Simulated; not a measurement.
# PbS (Galena, Fm-3m): modes against biaxial strain in the (111) plane, part 3 of 3

Aim: how do the optical modes of PbS (Galena, Fm-3m) shift and split under this strain?

DFT PBE, scalar-relativistic, plane waves, PAW; PAW set soft_1.

So far, mean high-frequency dielectric constant: step 4 (zone-centre response at rest) 15.8; step 6 (occupations Gaussian, smearing width 0.02 eV, strain -2 %) 16.5.

The database entry behind the starting cell differs from later determinations by our own check (about 0.1 % short), so it need not match the best structure at ambient conditions.

In doubt: the program warns that the response may not be converged on this k-mesh (in some of the runs), which bears on the force constants and all frequencies.

## (8) Modes of this member: biaxial strain of +4 % in the (111) plane

The zone-centre modes follow for biaxial strain of +4 % in the (111) plane, with the response to a field.

input.yaml

```yaml
crystal:
  lattice:
    - [-0.1608067315, 2.9639444649, 2.9639444649]
    - [2.9639444649, -0.1608067315, 2.9639444649]
    - [2.9639444649, 2.9639444649, -0.1608067315]
  atoms:
    - { symbol: S, position: [0.5, 0.5, 0.5] }
    - { symbol: Pb, position: [0.0, 0.0, 0.0] }
kpoints:
  mp_grid: { grid: [16, 16, 16] }
hamiltonian:
  xc: pbe
  pseudopotentials: { kind: paw, paw: { folder: soft_1 } }
scf:
  occupations: { method: gaussian, width: 0.02 }
output:
  eigenvalues: true
phonons:
  method: dfpt
  dielectric: true
  rigid_motions: translations
```

Run with:

```sh
$ dft run input.yaml --threads 4 --pin off --max-ram 10240MiB --backend cpu --events-out ev --progress --plain --runs-dir out
```

Numbers of over 12 decimals in the logs are rounded to 6 here.

The program printed:

```text
[...]
Crystal: 2 atoms, lattice volume = 56.310 Å³
Basis set: ecut = 420 eV, 1103 PW (Γ), exchange–correlation on 60×60×60 points (8 copies of the dense FFT grid, shifted against one another)
Bands: 14, of which v1, the nominal top of the filled ones, is band 10 counted from 1 (9 counted from 0)
Symmetry: 12 space group operations
k-points: 1098 of 4096 (irreducible under 2 space group operations, time reversal used)
[...]
optical modes at Γ + LO–TO along q̂ = [1.0000, 0.0000, 0.0000]:
      ω (cm⁻¹)  modes    IR ((D/Å)²/amu)
[...]
optical modes at Γ + LO–TO along q̂ = [0.0000, 1.0000, 0.0000]:
      ω (cm⁻¹)  modes    IR ((D/Å)²/amu)
[...]
194.37      1            16.2994
  optical modes at Γ + LO–TO along q̂ = [0.0000, 0.0000, 1.0000]:
      ω (cm⁻¹)  modes    IR ((D/Å)²/amu)
        -68.23      1            18.3570
         19.79      1            13.9140
        194.37      1            16.2994
[key lines of the parts left out:]
SCF converged after 8 iterations
Free energy (F): -12811.949881 eV
Fermi energy:    7.498732 eV
```

The job ended after 2.4 min (4 threads of Arm Neoverse V1, shared host; peak memory 2.8 GiB).

Numbers from this step:

```
sum-rule residual before enforcement                    : 8.76e-5 eV/Å²
miss of the charge sum rule                             : 0.003879 e
estimated error of the dielectric tensor                : 0.06084
estimated error of the Born charges                     : 0.02353 e
highest optical mode at the zone centre (no LO-TO term) : 48.41 cm⁻¹
lowest optical zone-centre mode                         : -68.23 cm⁻¹
mean high-frequency dielectric constant                 : 15.15
largest Born charge (third of the trace)                : -4.393 e
top of the zone-centre spectrum with the field          : 194.4 cm⁻¹
```

Without the LO-TO term. Patterns of degenerate modes are one choice out of their space. Modes at Γ, with each element's share of the kinetic energy (negative means imaginary):

```tsv
mode	frequency (cm⁻¹)	symmetry	S %	Pb %
1	-68.2	Eu	87	13
2	-68.2	Eu	87	13
3	0.0	acoustic	13	87
4	0.0	acoustic	13	87
5	0.0	acoustic	13	87
6	48.4	A2u	87	13
```

Displacements in mode 2 (-68.2 cm⁻¹), the largest set to 1:
```
S1   0.00  1.00 -1.00
Pb2  0.00 -0.15  0.15
```

Displacements in mode 6 (48.4 cm⁻¹), the largest set to 1:
```
S1   1.00  1.00  1.00
Pb2 -0.15 -0.15 -0.15
```

Transverse modes; imaginary modes are left out. Lines of the infrared spectrum (strongest = 100):

```tsv
position (cm⁻¹)	label	relative intensity
48	A2u	100
```

Without the LO-TO term the lowest optical mode is imaginary, 68.2i cm⁻¹, so the energy falls along it, and the highest lies at 48.4 cm⁻¹.

For the mean high-frequency dielectric constant, step 6 gave 16.5; this run, with strain 4 %, gives 15.1 (-8 %).

## (9) The series together

The members are set side by side, also those not shown above.

Stress is positive in compression; energies are extrapolated to zero smearing, and E0 is that at rest; the axis is the normal of the plane; imaginary frequencies occur in the series; members with a gap under 0.05 eV are left out; the edges not held and the atoms are relaxed in each cell. State of the crystal along the series:

```tsv
strain (%)	in-plane stress (GPa)	free strain along [111] (%)	E - E0 (meV/atom)	gap on mesh (eV)	ε∞ along the axis	ε∞ across the axis, mean	ε0 along the axis	ε0 across the axis, mean	largest Born charge in size, a third of the trace (e)
-2	1.671	1.98	5.574	0.1904	17.31	16.11	657.2	142.1	4.409
-1	0.8163	0.9911	1.373	0.3536	16.48	15.88	458.9	199.8	4.403
0	-8.43e-4	0	0	0.5005	15.76	15.76	356.1	356.1	4.398
1	-0.7816	-0.993	1.333	0.4133	15.14	15.72	294.8	2203	4.394
2	-1.524	-1.994	5.244	0.3308	14.6	15.73	-	-	4.392
3	-2.229	-3.004	11.6	0.2525	14.13	15.78	-	-	4.391
4	-2.896	-4.028	20.28	0.178	13.71	15.87	-	-	4.393
```

Without the LO-TO term; optical modes are counted from below at rest and tracked from member to member by their patterns, and modes that stay within 0.3 cm⁻¹ of each other stand once; labels, where given, are those at rest; imaginary frequencies occur in the series; members with a gap under 0.05 eV are left out; the edges not held and the atoms are relaxed in each cell. Optical modes along the series:

```tsv
strain (%)	optical mode 1 T1u, doublet (cm⁻¹)	optical mode 2 T1u, singlet (cm⁻¹)
-2	68.75	34.47
-1	57.8	39.57
0	43.09	43.09
1	17.22	45.49
2	-36.33	47.09
3	-54.55	48.03
4	-68.23	48.41
```

Value and slope at zero strain of a cubic (a lower polynomial where under five rows exist) through the rows within 2 % of rest. Slopes at rest:

```tsv
mode	frequency (cm⁻¹)	shift per percent of strain (cm⁻¹)	shift per GPa of compressive stress (cm⁻¹)
optical mode 2 T1u, singlet	43.1	2.9	-3.62
```

## (10) What came out

| Property | Result |
| --- | --- |
| members | 7 |
| highest optical mode at the zone centre (no LO-TO term), at rest | 43.09 cm⁻¹ |
| biaxial modulus in the (111) plane | 79.9 GPa |
| optical mode 2 T1u, singlet, shift per percent | 2.90 cm⁻¹ |

In words: The stress changes by 0.80 GPa for each percent, a biaxial modulus of 80 GPa in the (111) plane. For each percent the free edge responds with -0.99 %. The strain lowers the symmetry: the level at 43.1 cm⁻¹ splits, into -68.2 and 48.4 cm⁻¹ at +4 %. Within 2 % of rest optical mode 2 T1u, singlet bends away from a straight line, so a single slope holds only near rest. A mode is imaginary at strain (%) 2, 3 and 4, where this structure is not a minimum. At strain (%) -4 and -3 the gap on the mesh is under 0.05 eV, where mesh and smearing no longer suit, so these members are left out. With the field response the log warns that the k mesh is coarse for the force constants too, so the frequencies are to be taken as unconverged. These are harmonic frequencies at zero temperature: anharmonic shifts, linewidths and thermal expansion are left out. Spin-orbit coupling is left out, which can matter for the heavy elements here. Only the zone centre was solved, so an instability at another wavevector cannot show here.

[Logs are printed without paths, hosts, clocks, repeated set-up lines and the standing remarks that a program may print on its own settings, such as how far it seeks lower states.]

[Hosts, paths, dates, database ids (printed as entryN), source tags and the programs' standing remarks are cut or masked in the printed files.]
